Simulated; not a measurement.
# 1H NMR of paramagnetic Fe(OH)2

How far does Fe shift the 1H and 17O resonances of Fe(OH)2 at 340 K?

Main program and level: unnamed code; DFT, PBEsol+U, plane-wave PAW, default files (PAW set soft_2), collinear spin, scalar-relativistic.

In doubt: where a d or f shell is part filled, a hybrid can land on a higher state (in some of the runs), so the values of those runs are not to be relied on.

## 1. Starting point

It takes space group C2 (No. 5, monoclinic). The conventional cell has a = 5.739 Å, b = 3.302 Å, c = 4.648 Å, α = 90.00°, β = 95.32°, γ = 90.00°. Fe has 6 O at 2.15 to 2.18 Å nearest. Nearest to O lie 1 H at 0.98 Å and 3 Fe at 2.15 to 2.18 Å. H has 1 O at 0.98 Å nearest. Nearest to H lie 1 O at 0.98 Å. Farther neighbours and most contacts between anions are not listed.

The cell is a computed entry of the Materials Project; it need not be the form that is stable at ambient conditions. The run's cell holds 10 atoms, a multiple of the primitive cell, so that one ion can be reversed against another. The atoms were relaxed beforehand at this level of theory at fixed cell, with all moments parallel.

## 2. All moments parallel

The hyperfine field is read from the state with all Fe moments parallel, which stands for the saturated paramagnet. A Hubbard U holds the open shell closer to the ion than the plain functional does, which changes how much spin reaches the ligands.

Contents of input.yaml:

```yaml
crystal:
  lattice:
    - [0.0, -6.60344, 0.0]
    - [-2.869588, 1.65086, 0.0]
    - [0.43084, 0.0, -4.628226]
  atoms:
    - { symbol: Fe, position: [0.0355142321, -5.05469e-05, 2.9896e-06], spin: 4.0 }
    - { symbol: Fe, position: [0.5355142321, -5.05469e-05, 2.9896e-06], spin: 4.0 }
    - { symbol: O, position: [0.195493785, 0.6396963365, 0.7805125918] }
    - { symbol: O, position: [0.695493785, 0.6396963365, 0.7805125918] }
    - { symbol: O, position: [0.3756034466, 0.3602699991, 0.2194955273] }
    - { symbol: O, position: [0.8756034466, 0.3602699991, 0.2194955273] }
    - { symbol: H, position: [0.1945168135, 0.6323721997, 0.5702560603] }
    - { symbol: H, position: [0.6945168135, 0.6323721997, 0.5702560603] }
    - { symbol: H, position: [0.3782792228, 0.3677120115, 0.429732831] }
    - { symbol: H, position: [0.8782792228, 0.3677120115, 0.429732831] }
magnetization:
  spin_polarized: true
kpoints:
  mp_grid: { grid: [4, 7, 5] }
scf:
  lower_state_search: "off"
  occupations: { method: fermi_dirac, width: 0.02 }
hamiltonian:
  xc: pbesol
  hubbard: [{ species: Fe, l: d, u_eff: 5.3 }]
output:
  efg:
    contact_densities: true
    quadrupole_moments_barn: { O: -0.02558, H: 0.00285783 }
  forces: false
  write_density: true
  write_potential: true
  elf: true
  volumetric_format: npy
```

The run is started by

```bash
$ dft run input.yaml --threads 4 --pin off --max-ram 8192MiB --backend cpu --events-out ev --progress --plain --runs-dir out
```

Numbers of over 12 decimals in the logs are rounded to 6 here.

Output:

```text
[a pick of lines, long numbers rounded; other set-up, energy and force rows are left out]
Functional definition: PBEsol
Crystal: 10 atoms, lattice volume = 87.701 Å³
Basis set: ecut = 420 eV, 1703 PW (Γ)
Symmetry: 2 space group operations
Magnetic group: BNS 1.1 (UNI 1), of the structure as read, at distance tolerance 4.4e-5 Å
k-points: 71 of 140 (time reversal used)
Functional: x = pbesol(κ = 0.804, μ = 0.123457), c = pbesol(β = 0.046)
SCF iter   1: F=—  HF=-11204.606384 eV  |F-HF|=—  |Δ(HF+E_count)|=         —  Δρ=1.76e-1 (↑8.41e-2 ↓1.76e-1)  dr2=5.84e1  dr2_m=2.09e0  M=6.539 μB ∫|m|=6.539 μB  β_m=0.30  ethr=3.10e-3  ⟨swp⟩=5.7  Hψ=23086  notcnv=0  defer=10
preconditioner: auto → Kerker (q_TF=auto, 2.561 Å⁻¹)  [metal: Δε(μ)=0.004 eV  Ē_g=14.338 eV  σ=0.020 eV  W_gap=0.05  n_scr=26 (ndim 8)  ℏωp=26.3 eV  f_vac=0.002  D(μ)=16.81/eV (n_scr^D=304)]
SCF iter   2: F=—  HF=-11198.932110 eV  |F-HF|=—  |Δ(HF+E_count)|=    5.67e0  Δρ=5.77e-2 (↑3.90e-2 ↓5.77e-2)  dr2=5.77e0  dr2_m=5.58e-1  M=8.000 μB ∫|m|=8.022 μB  β_m=0.30  ethr=3.10e-3  ⟨swp⟩=3.5  Hψ=14133  notcnv=0  defer=956
preconditioner: auto → Resta (q_TF=auto, 2.561 Å⁻¹)  ε∞=4.3  [insulator: Δε(μ)=0.230 eV  Ē_g=14.469 eV  σ=0.020 eV  W_gap=0.99  n_scr=26 (ndim 8)  ℏωp=26.3 eV  f_vac=0.000  D(μ)=0.03/eV (n_scr^D=0)  ε∞_Penn≈4.3]
SCF iter   3: F=—  HF=-11199.263778 eV  |F-HF|=—  |Δ(HF+E_count)|=   3.32e-1  Δρ=4.54e-2 (↑2.41e-2 ↓4.54e-2)  dr2=2.66e0  dr2_m=3.73e-1  M=8.000 μB ∫|m|=8.025 μB  β_m=0.30  ethr=3.10e-3  ⟨swp⟩=2.9  Hψ=11264  notcnv=0  defer=924
SCF iter   4: F=—  HF=-11199.788192 eV  |F-HF|=—  |Δ(HF+E_count)|=   5.24e-1  Δρ=3.33e-2 (↑1.72e-2 ↓3.33e-2)  dr2=1.35e0  dr2_m=1.92e-1  M=8.000 μB ∫|m|=8.025 μB  β_m=0.65  ethr=3.10e-3  ⟨swp⟩=2.0  Hψ=8173  notcnv=0  defer=912
SCF iter   5: F=—  HF=-11200.528057 eV  |F-HF|=—  |Δ(HF+E_count)|=   7.40e-1  Δρ=3.87e-3 (↑2.56e-3 ↓3.87e-3)  dr2=4.05e-2  dr2_m=1.49e-3  M=8.000 μB ∫|m|=8.022 μB  β_m=0.74  ethr=2.25e-3  ⟨swp⟩=2.9  Hψ=9895  notcnv=0  defer=902
SCF iter   6: F=—  HF=-11200.536417 eV  |F-HF|=—  |Δ(HF+E_count)|=   8.36e-3  Δρ=2.79e-3 (↑2.79e-3 ↓2.20e-3)  dr2=1.15e-2  dr2_m=2.30e-4  M=8.000 μB ∫|m|=8.021 μB  β_m=0.76  ethr=6.75e-5  ⟨swp⟩=3.1  Hψ=11805  notcnv=0  defer=815
SCF iter   7: F=—  HF=-11200.537840 eV  |F-HF|=—  |Δ(HF+E_count)|=   1.42e-3  Δρ=7.24e-4 (↑7.24e-4 ↓4.87e-4)  dr2=9.95e-4  dr2_m=6.04e-5  M=8.000 μB ∫|m|=8.021 μB  β_m=0.82  ethr=1.91e-5  ⟨swp⟩=2.5  Hψ=9932  notcnv=0  defer=815
SCF iter   8: F=—  HF=-11200.538511 eV  |F-HF|=—  |Δ(HF+E_count)|=   6.71e-4  Δρ=3.11e-4 (↑2.23e-4 ↓3.11e-4)  dr2=2.27e-4  dr2_m=7.11e-6  M=8.000 μB ∫|m|=8.021 μB  β_m=0.84  ethr=1.66e-6  ⟨swp⟩=2.3  Hψ=9478  notcnv=0  defer=815
SCF iter   9: F=—  HF=-11200.538667 eV  |F-HF|=—  |Δ(HF+E_count)|=   1.56e-4  Δρ=2.57e-4 (↑1.58e-4 ↓2.57e-4)  dr2=8.54e-5  dr2_m=6.25e-6  M=8.000 μB ∫|m|=8.021 μB  β_m=0.85  ethr=3.78e-7  ⟨swp⟩=2.0  Hψ=10116  notcnv=0  defer=815
SCF iter  10: F=—  HF=-11200.538702 eV  |F-HF|=—  |Δ(HF+E_count)|=   3.44e-5  Δρ=1.55e-4 (↑4.48e-5 ↓1.55e-4)  dr2=7.15e-6  dr2_m=4.96e-6  M=8.000 μB ∫|m|=8.021 μB  β_m=0.92  ethr=1.42e-7  ⟨swp⟩=2.6  Hψ=9696  notcnv=0  defer=815
[...]
SCF iter  15: F=—  HF=-11200.539387 eV  |F-HF|=—  |Δ(HF+E_count)|=   2.88e-4  Δρ=9.53e-5 (↑1.58e-5 ↓9.53e-5)  dr2=2.15e-6  dr2_m=1.83e-6  M=8.000 μB ∫|m|=8.020 μB  β_m=0.63  ethr=5.51e-9  ⟨swp⟩=3.5  Hψ=13863  notcnv=0  defer=815
SCF iter  16: F=—  HF=-11200.539703 eV  |F-HF|=—  |Δ(HF+E_count)|=   3.16e-4  Δρ=8.15e-5 (↑7.84e-6 ↓8.15e-5)  dr2=1.41e-6  dr2_m=1.32e-6  M=8.000 μB ∫|m|=8.019 μB  β_m=1.00  ethr=3.58e-9  ⟨swp⟩=4.2  Hψ=15277  notcnv=0  defer=815
SCF iter  17: F=—  HF=-11200.539859 eV  |F-HF|=—  |Δ(HF+E_count)|=   1.56e-4  Δρ=6.77e-5 (↑1.29e-5 ↓6.77e-5)  dr2=1.42e-6  dr2_m=8.69e-7  M=8.000 μB ∫|m|=8.019 μB  β_m=0.39  ethr=2.35e-9  ⟨swp⟩=4.0  Hψ=14398  notcnv=0  defer=815
SCF iter  18: F=—  HF=-11200.539965 eV  |F-HF|=—  |Δ(HF+E_count)|=   1.06e-4  Δρ=9.29e-5 (↑1.42e-5 ↓9.29e-5)  dr2=2.03e-6  dr2_m=1.79e-6  M=8.000 μB ∫|m|=8.019 μB  β_m=0.79  ethr=2.35e-9  ⟨swp⟩=3.8  Hψ=14068  notcnv=0  defer=815
SCF iter  19: F=—  HF=-11200.540032 eV  |F-HF|=—  |Δ(HF+E_count)|=   6.68e-5  Δρ=6.38e-5 (↑2.42e-5 ↓6.38e-5)  dr2=2.16e-6  dr2_m=6.96e-7  M=8.000 μB ∫|m|=8.018 μB  β_m=0.65  ethr=2.35e-9  ⟨swp⟩=4.1  Hψ=14743  notcnv=0  defer=815
SCF iter  20: F=—  HF=-11200.540038 eV  |F-HF|=—  |Δ(HF+E_count)|=   5.35e-6  Δρ=5.99e-5 (↑4.91e-6 ↓5.99e-5)  dr2=8.55e-7  dr2_m=7.13e-7  M=8.000 μB ∫|m|=8.018 μB  β_m=0.76  ethr=2.35e-9  ⟨swp⟩=3.0  Hψ=10273  notcnv=0  defer=815
SCF iter  21: F=—  HF=-11200.540042 eV  |F-HF|=—  |Δ(HF+E_count)|=   4.51e-6  Δρ=4.19e-5 (↑6.53e-6 ↓4.19e-5)  dr2=4.98e-7  dr2_m=3.43e-7  M=8.000 μB ∫|m|=8.018 μB  β_m=0.88  ethr=1.42e-9  ⟨swp⟩=3.1  Hψ=10232  notcnv=0  defer=815
SCF iter  22: F=—  HF=-11200.540043 eV  |F-HF|=—  |Δ(HF+E_count)|=   1.38e-6  Δρ=2.80e-5 (↑7.23e-6 ↓2.80e-5)  dr2=3.09e-7  dr2_m=1.46e-7  M=8.000 μB ∫|m|=8.018 μB  β_m=0.91  ethr=8.29e-10  ⟨swp⟩=2.5  Hψ=9803  notcnv=0  defer=815
SCF iter  23: F=—  HF=-11200.540044 eV  |F-HF|=—  |Δ(HF+E_count)|=   5.36e-7  Δρ=1.40e-5 (↑1.01e-6 ↓1.40e-5)  dr2=4.93e-8  dr2_m=3.90e-8  M=8.000 μB ∫|m|=8.018 μB  β_m=0.96  ethr=1.67e-10  ⟨swp⟩=8.2  Hψ=26971  notcnv=0
SCF iter  24: F=-11200.540044 eV  HF=-11200.540044 eV  |F-HF|=7.09e-10  |Δ(HF+E_count)|=   1.82e-7  Δρ=2.01e-6 (↑1.62e-6 ↓2.01e-6)  dr2=4.09e-9  dr2_m=7.31e-10  M=8.000 μB ∫|m|=8.018 μB  ethr=8.21e-11  ⟨swp⟩=2.3  Hψ=11527  notcnv=0
SCF 1 converged in 24 iterations: F = -11200.540044 eV  dr2 = 4.09e-9
SCF converged after 24 iterations
Magnetization: 8.0000 μB (34.0000 up, 26.0000 down)
Absolute magnetization: 8.0171 μB (∫|ρ↑−ρ↓|, with the PAW one-centre terms)
Per-site moments (μB) at R_I (Å): [(3.505996, 0.888407), (3.505996, 0.888407), (0.032224, 0.402441), (0.032224, 0.402441), (0.032216, 0.402394), (0.032216, 0.402394), (0.00126636, 0.402441), (0.00126636, 0.402441), (0.00126543, 0.402394), (0.00126543, 0.402394)]
Free energy (F): -11200.540044 eV
Fermi energy:    6.859580 eV
--- PAW observables at the nuclei: V_zz in 10²¹ V/m², potentials from the cell's mean, atoms counted from 1 ---
  atom   1  Fe V_zz =   -18.093213   η = 0.4402   by run symmetry: allowed
            electrostatic potential = -3200.768737 V   contact ρ = 100329.305868 e/Å³   contact ρ_s (e/Å³): all electrons -3.783574, valence +5.235177
  atom   2  Fe V_zz =   -18.093213   η = 0.4402   by run symmetry: allowed
            electrostatic potential = -3200.768737 V   contact ρ = 100329.305868 e/Å³   contact ρ_s (e/Å³): all electrons -3.783574, valence +5.235177
  atom   3  O  V_zz =   +11.062323   η = 0.0704   by run symmetry: allowed   C_q = -6.8423 MHz
            electrostatic potential = -620.027895 V   contact ρ = 2142.124605 e/Å³   contact ρ_s (e/Å³): all electrons +1.155831, valence +1.249056
  atom   4  O  V_zz =   +11.062323   η = 0.0704   by run symmetry: allowed   C_q = -6.8423 MHz
            electrostatic potential = -620.027895 V   contact ρ = 2142.124605 e/Å³   contact ρ_s (e/Å³): all electrons +1.155831, valence +1.249056
  atom   5  O  V_zz =   +11.059840   η = 0.0703   by run symmetry: allowed   C_q = -6.8408 MHz
            electrostatic potential = -620.028156 V   contact ρ = 2142.123651 e/Å³   contact ρ_s (e/Å³): all electrons +1.155789, valence +1.249012
  atom   6  O  V_zz =   +11.059840   η = 0.0703   by run symmetry: allowed   C_q = -6.8408 MHz
            electrostatic potential = -620.028156 V   contact ρ = 2142.123651 e/Å³   contact ρ_s (e/Å³): all electrons +1.155789, valence +1.249012
  atom   7  H  V_zz =    +4.114919   η = 0.0140   by run symmetry: allowed   C_q = +0.2843 MHz
            electrostatic potential = -38.219669 V   contact ρ = 2.957714 e/Å³   contact ρ_s (e/Å³): all electrons +0.006478, valence +0.006467
  atom   8  H  V_zz =    +4.114919   η = 0.0140   by run symmetry: allowed   C_q = +0.2843 MHz
            electrostatic potential = -38.219669 V   contact ρ = 2.957714 e/Å³   contact ρ_s (e/Å³): all electrons +0.006478, valence +0.006467
  atom   9  H  V_zz =    +4.118288   η = 0.0140   by run symmetry: allowed   C_q = +0.2846 MHz
            electrostatic potential = -38.220217 V   contact ρ = 2.958368 e/Å³   contact ρ_s (e/Å³): all electrons +0.006471, valence +0.006460
  atom  10  H  V_zz =    +4.118288   η = 0.0140   by run symmetry: allowed   C_q = +0.2846 MHz
            electrostatic potential = -38.220217 V   contact ρ = 2.958368 e/Å³   contact ρ_s (e/Å³): all electrons +0.006471, valence +0.006460
--- Band table (eV; the first three rows and the last of 142) ---
  k-point 0 ↑: bands = ["-81.9719", "-81.9702", "-48.9019", "-48.8894", "-48.4249", "-48.4185", "-47.1018", "-47.0995", "-13.6632", "-12.8967", "-12.8189", "-12.4276", "-2.6475", "-1.3568", "-0.7983", "-0.3528", "-0.2795", "-0.0281", "0.4508", "1.1660", "1.3105", "1.3437", "1.4853", "2.2416", "2.2947", "2.5652", "2.8542", "3.1116", "3.6456", "4.1059", "4.1239", "5.4440", "5.5283", "5.7225", "7.9535", "11.9949", "12.2857", "13.6789", "14.5289", "16.0075", "16.9441", "17.0338", "18.8321", "19.5600"]
  k-point 1 ↑: bands = ["-81.9720", "-81.9703", "-48.9019", "-48.8894", "-48.4249", "-48.4185", "-47.1018", "-47.0995", "-13.5604", "-12.8980", "-12.8102", "-12.5650", "-2.3879", "-1.5748", "-0.9226", "-0.3378", "-0.2802", "0.2712", "0.4283", "0.7417", "1.3052", "1.3402", "1.4774", "2.0715", "2.4130", "2.6528", "2.9403", "3.1060", "3.8221", "4.0154", "4.0941", "5.5448", "5.5474", "5.6408", "8.5179", "12.0734", "12.2371", "13.4016", "14.7624", "15.6326", "16.0532", "17.7392", "18.7241", "18.8813"]
  k-point 2 ↑: bands = ["-81.9720", "-81.9703", "-48.9019", "-48.8894", "-48.4249", "-48.4185", "-47.1019", "-47.0995", "-13.2791", "-12.9010", "-12.8993", "-12.7970", "-1.8560", "-1.7878", "-1.0245", "-0.3131", "-0.2813", "-0.0837", "0.3800", "0.5375", "1.2969", "1.3346", "1.4645", "2.0087", "2.6071", "2.7177", "3.0939", "3.0945", "3.8643", "4.0157", "4.0806", "5.5006", "5.5707", "5.6905", "9.7087", "11.7086", "12.3424", "12.8124", "15.2195", "15.6054", "15.8039", "17.0642", "17.7325", "18.6771"]
  k-point 70 ↓: bands = ["-77.7149", "-77.7146", "-44.2742", "-44.2734", "-44.1210", "-44.1167", "-43.5484", "-43.5477", "-12.9657", "-12.7530", "-12.5065", "-12.4111", "-1.2185", "-0.7531", "-0.2294", "0.0671", "1.7126", "2.1224", "2.6093", "2.6174", "2.8044", "3.0690", "3.4955", "3.5985", "5.0800", "5.1764", "10.1594", "10.2558", "10.2657", "10.3801", "11.1251", "11.3123", "11.3328", "11.5384", "12.2632", "13.2012", "14.3660", "14.7486", "14.9872", "15.8735", "15.9167", "16.2827", "18.4317", "18.6012"]
Occupation matrices written to <dir>
```

Wall time 39 s (4 threads of Arm Neoverse V1, shared host); peak memory 0.72 GiB; 2.5 min of CPU time.

The cell holds 8.00 μB on 2 Fe, so S = 2.00. The contact field is B = (2μ₀/3) μB ρ_s, 7.769 T for 1 e/Å³, and A_iso = γB/(2πS) sums over all ions. The valence part leaves out the polarisation of the shells that the files keep in the core (H has none; for Li and Na most or all inner electrons count as valence):

```
site  atom  atoms in cell                            links to Fe  field (T)  valence part (T)  A_iso (MHz)
   H     7              4  3 Fe through links of 116 to 122° (3)     0.0503            0.0502         1.07
   O     3              4       bonded to 3 Fe at 2.15 to 2.18 Å       8.98              9.70        -25.9
```

Spin density in the ac plane at fractional y = 0.360, with atoms of O and H within 0.2 Å of it.

Ten even steps from '0' (0.00 e/Å³) to '9' (0.11 e/Å³), each cell a mean:
```
134310000134310000
010100000010100000
000000000000000000
000000000000000000
000000000000000000
000000000000000000
000000000000000000
000000000000000000
000002552000002552
023203993023203993
146410120146410120
156410000156410000
```
Columns run along a (6.6 Å), rows up along c (4.6 Å). Atoms in or near the plane, at fractional coordinates: O at (0.38, 0.22), O at (0.88, 0.22), H at (0.38, 0.43), H at (0.88, 0.43).

## 3. One ion reversed at a time

Above the ordering point the moments are not free: their couplings set the Weiss constant, which scales every shift. Reversing one ion measures these couplings, and shows at once how much of each shift that ion sends.

input.yaml, as its differences from that of step 2:

```diff
@@ -6,4 +6,4 @@
   atoms:
-    - { symbol: Fe, position: [0.0355142321, -5.05469e-05, 2.9896e-06], spin: 4.0 }
-    - { symbol: Fe, position: [0.5355142321, -5.05469e-05, 2.9896e-06], spin: 4.0 }
+    - { symbol: Fe, position: [0.0355142321, -5.05469e-05, 2.9896e-06], spin: -3.5 }
+    - { symbol: Fe, position: [0.5355142321, -5.05469e-05, 2.9896e-06], spin: 3.5 }
     - { symbol: O, position: [0.195493785, 0.6396963365, 0.7805125918] }
@@ -31,5 +31 @@
   forces: false
-  write_density: true
-  write_potential: true
-  elf: true
-  volumetric_format: npy
```

Output:

```text
[a pick of lines, long numbers rounded; other set-up, energy and force rows are left out]
[...]
atom   1  Fe V_zz =   -17.942959   η = 0.4873   by run symmetry: allowed
[...]
atom   2  Fe V_zz =   -17.943119   η = 0.4872   by run symmetry: allowed
[...]
atom   3  O  V_zz =   +11.030357   η = 0.0753   by run symmetry: allowed   C_q = -6.8225 MHz
[...]
atom   4  O  V_zz =   +11.030342   η = 0.0753   by run symmetry: allowed   C_q = -6.8225 MHz
[...]
atom   5  O  V_zz =   +11.027947   η = 0.0750   by run symmetry: allowed   C_q = -6.8210 MHz
[...]
atom   6  O  V_zz =   +11.027961   η = 0.0750   by run symmetry: allowed   C_q = -6.8210 MHz
[...]
atom   7  H  V_zz =    +4.115044   η = 0.0141   by run symmetry: allowed   C_q = +0.2844 MHz
[...]
atom   8  H  V_zz =    +4.115050   η = 0.0141   by run symmetry: allowed   C_q = +0.2844 MHz
[...]
atom   9  H  V_zz =    +4.118429   η = 0.0141   by run symmetry: allowed   C_q = +0.2846 MHz
[...]
atom  10  H  V_zz =    +4.118429   η = 0.0141   by run symmetry: allowed   C_q = +0.2846 MHz
[...]
Occupation matrices written to <dir>
```

The job ended after 49 s (4 threads; peak memory 0.74 GiB).

The parallel state has -11200.5400 eV at zero smearing. Each flip reverses one ion with all its periodic images. It gives an energy and, by half the change of the contact field, the share of that set of ions in each shift at 340 K (ppm; atoms of one site can get unlike shares):

| atom reversed | energy (eV) | change (meV) | H | O |
| --- | --- | --- | --- | --- |
| Fe1 | -11200.5415 | -1.5 | 75 / 79 / 120 / 124 | 12000 / 23400 / 23500 |

In mean-field theory Θ = ΔE (S + 1) / (6 S k_B): Θ = -4 K. Couplings between an ion and its own images are missing, and in this cell images lie no farther than 1.2 times the shortest distance between magnetic ions, so couplings that may matter are lost and this Θ is not relied on. Θ = 0 is used for the shifts.

## 4. The ladder of functionals

Spin transfer to the ligands hangs on how far the functional delocalises the open shell, so other levels show how much the fields depend on it.

Contact fields (T) with all moments parallel; times on 4 threads of Arm Neoverse V1, shared host. PBE0 ran on a 3×5×3 mesh, against 4×7×5 for the first row.

```csv
level,moment (μB),time,H,O
PBEsol +U Fe 5.3 eV,8.00,39 s,0.0503,8.98
PBEsol +U Fe 2.5 eV,8.00,29 s,0.0532,10.6
PBE0 (in doubt),8.00,1.8 min,0.0301,10.6
```

(Continued in part 2 of 2.)

[Logs are printed without paths, hosts, clocks, repeated set-up lines and the standing remarks that a program may print on its own settings, such as how far it seeks lower states.]

[Hosts, paths, dates, database ids (printed as entryN), source tags and the programs' standing remarks are cut or masked in the printed files.]
